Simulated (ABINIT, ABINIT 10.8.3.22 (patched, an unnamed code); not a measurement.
**A GW run on CaS (Oldhamite) in ABINIT, with inputs changed**

Aim: change inputs of a GW run on CaS (Oldhamite) and see what moves.

Program: ABINIT 10.8.3.22 (patched build). Level of theory: LDA and many-body steps on it, plane waves. Results are calculated unless marked as measured.

Most raw output is cut from this account.

The database entry behind the starting cell differs from later determinations by our own check (0.1 to 0.3 % short, probably kX units), so it need not match the best structure at ambient conditions.

**1. The starting structure**

The structure is cubic, space group Fm-3m (No. 225). Conventional cell: a = 5.686 Å, b = 5.686 Å, c = 5.686 Å, α = 90.00°, β = 90.00°, γ = 90.00°. Nearest to Ca lie 6 S at 2.84 Å. Nearest to S lie 6 Ca at 2.84 Å. Farther neighbours and most contacts between anions are not listed.

Structure file:

```cif
data_structure
_symmetry_space_group_name_H-M 'P 1'
_symmetry_Int_Tables_number 1
_cell_length_a 4.0206
_cell_length_b 4.0206
_cell_length_c 4.0206
_cell_angle_alpha 60.000
_cell_angle_beta 60.000
_cell_angle_gamma 60.000
_cell_volume 45.96
loop_
_atom_site_label
_atom_site_type_symbol
_atom_site_fract_x
_atom_site_fract_y
_atom_site_fract_z
_atom_site_occupancy
Ca1 Ca 0.00000 0.00000 0.00000 1
S2 S 0.50000 0.50000 0.50000 1
```

The cell and positions come from the Crystallography Open Database and are kept as given unless a step says otherwise.

**2. Screening, 4×4×4 mesh, 50 bands, screening to 114.3 eV**

This step: ABINIT 10.8.3.22 (patched build); RPA screening on LDA, plane waves, norm-conserving pseudopotentials.

The RPA dielectric matrix is built and inverted for each q.

run.abi reads:

```
acell 3*1.0 Angstrom
rprim 
  -0.000000000000 2.843000000000 2.843000000000
  2.843000000000 -0.000000000000 2.843000000000
  2.843000000000 2.843000000000 -0.000000000000
ntypat 2
znucl 20 16
natom 2
typat 1 2
xred 
  0.000000000000 0.000000000000 0.000000000000
  0.500000000000 0.500000000000 0.500000000000
pp_dirpath "pseudos"
pseudos "Ca.upf, S.upf"
ecut 30
ngkpt 4 4 4
nshiftk 1
shiftk 0 0 0
kptopt 1
chksymbreak 0
istwfk *1
occopt 1
irdwfk 1
optdriver 3
nband 50
ecuteps 4.2
inclvkb 2
awtr 1
symchi 1
indata_prefix "in"
outdata_prefix "out"
tmpdata_prefix "tmp"
```

On the command line:

```
$ abinit run.abi > log
```

It took 13 s on 1 MPI rank of Arm Neoverse V2, shared host; peak memory 0.19 GiB.

This step gave:

```yaml
eps_infinity_with_local_fields_on_this_mesh_along_the_program_s_q_direction: 5.419
the_same_without_local_fields: 6.323
plasma_frequency: 21.91 eV
plane_waves_in_the_screening_matrix: 137
```

Local fields lower ε∞ by 14 %. On a Γ-centred mesh this coarse the value itself is usually too large, while a short band sum pulls it down.

**3. Base**

The self-energy is evaluated for the states that the input lists, and the levels follow from it, in one-shot runs by the linearised quasiparticle equation.

This step: G0W0 on LDA, plane waves, norm-conserving pseudopotentials.

Edit run.abi of step 2 so:

```diff
@@ -23,8 +23,17 @@
 irdwfk 1
-optdriver 3
+optdriver 4
 nband 50
+gwcalctyp 0
+ecutsigx 30
+symsigma 1
+nkptgw 2
+kptgw 
+  0.0000000000 0.0000000000 0.0000000000
+  0.5000000000 0.5000000000 0.0000000000
+bdgw 
+  6 12
+  7 10
 ecuteps 4.2
-inclvkb 2
-awtr 1
-symchi 1
+irdscr 1
+ppmodel 1
 indata_prefix "in"
```

On the command line:

```
$ abinit run.abi > log
```

It took 6.3 s on 1 MPI rank; peak memory 0.2 GiB.

This step gave:

```
G0W0 gap on the points computed              : 4.146 eV
starting gap on the mesh                     : 2.141 eV
k of the valence top                         : 0, 0, 0
k of the conduction bottom                   : 0.5, 0.5, 0
Z at the valence top                         : 0.784
Z at the conduction bottom                   : 0.818
least direct G0W0 gap on the computed points : 5.05 eV
```

The gap on the mesh goes from 2.14 eV to 4.15 eV, a correction of +2.01 eV.

**4. No symmetry in the self-energy**

Edit run.abi of step 3 so:

```diff
@@ -27,3 +27,3 @@
 ecutsigx 30
-symsigma 1
+symsigma 0
 nkptgw 2
```

On the command line:

```
$ abinit run.abi > log
```

The job ended after 34 s (1 MPI rank; peak memory 0.2 GiB).

Numbers from this step:

* G0W0 gap on the points computed: 4.145 eV
* starting gap on the mesh: 2.141 eV
* k of the valence top: 0, 0, 0
* k of the conduction bottom: 0.5, 0.5, 0
* Z at the valence top: 0.784
* Z at the conduction bottom: 0.818
* least direct G0W0 gap on the computed points: 5.05 eV

Against G0W0 in ABINIT (4×4×4 mesh, 50 bands, screening to 114.3 eV, Godby-Needs plasmon pole), the gap moves by −0.001 eV.

**5. Exchange cutoff of one hartree**

Edit run.abi of step 4 so:

```diff
@@ -26,4 +26,4 @@
 gwcalctyp 0
-ecutsigx 30
-symsigma 0
+ecutsigx 1
+symsigma 1
 nkptgw 2
```

On the command line:

```
$ abinit run.abi > log
```

Run time: 2.2 s. Hardware: 1 MPI rank; peak memory 0.16 GiB.

The run ended normally, though the input holds a fault or crude settings.

The fault put into this input: exchange cutoff of one hartree. It printed a gap of 3.41 eV, an artefact of the input.

**6. The runs together**

Times are wall times on 1 MPI rank of Arm Neoverse V2, shared host, good to a factor of about two. A run's time includes the screening step that it read.

```csv
run,mesh,bands,screening cutoff (eV),DFT gap (eV),gap on the mesh (eV),direct (eV),ε∞ used,time
base,4×4×4,50,114.3,2.141,4.146,5.050,5.42,19 s
no symmetry in the self-energy,4×4×4,50,114.3,2.141,4.145,5.050,5.42,48 s
```

**7. Outcome**

| Item | Value |
| --- | --- |
| base | 4.146 eV |
| no symmetry in the self-energy | 4.145 eV |
| known limits | not at the basis limit; coarse k mesh |

In words: No symmetry in the self-energy: −0.001 eV against base (keys changed: symsigma). Bands and cutoff are finite, so the gap is not at the basis limit. The miss can reach some tenths of an eV and take either sign; the mesh is an error of its own. In the G0W0 runs levels were corrected at 2 k points alone, so a gap called «on the mesh» is the least over those, and an edge elsewhere would be missed. The 4×4×4 mesh is coarse for this cell, which bears on the long-range parts of exchange and screening.

[Paths, hosts, dates, memory and timing lines, banners, echoed tables and standing remarks are left out of the program output.]

[Logs are printed without paths, hosts, clocks, repeated set-up lines and the standing remarks that a program may print on its own settings, such as how far it seeks lower states.]

[Runs of the session that timed out or met a known fault of the program may be left out.]

[Hosts, paths, dates, database ids (printed as entryN), source tags and the programs' standing remarks are cut or masked in the printed files.]

[G0W0 gaps are taken among the corrected bands and points alone; a level outside them can change the order at an edge.]

[Where the unnamed code stands beside ABINIT at settings called matched, ABINIT's density can come from a denser mesh and the files from another edition; pairs whose starting gaps differed by over 0.03 eV were left out, so agreement reads better than it is.]
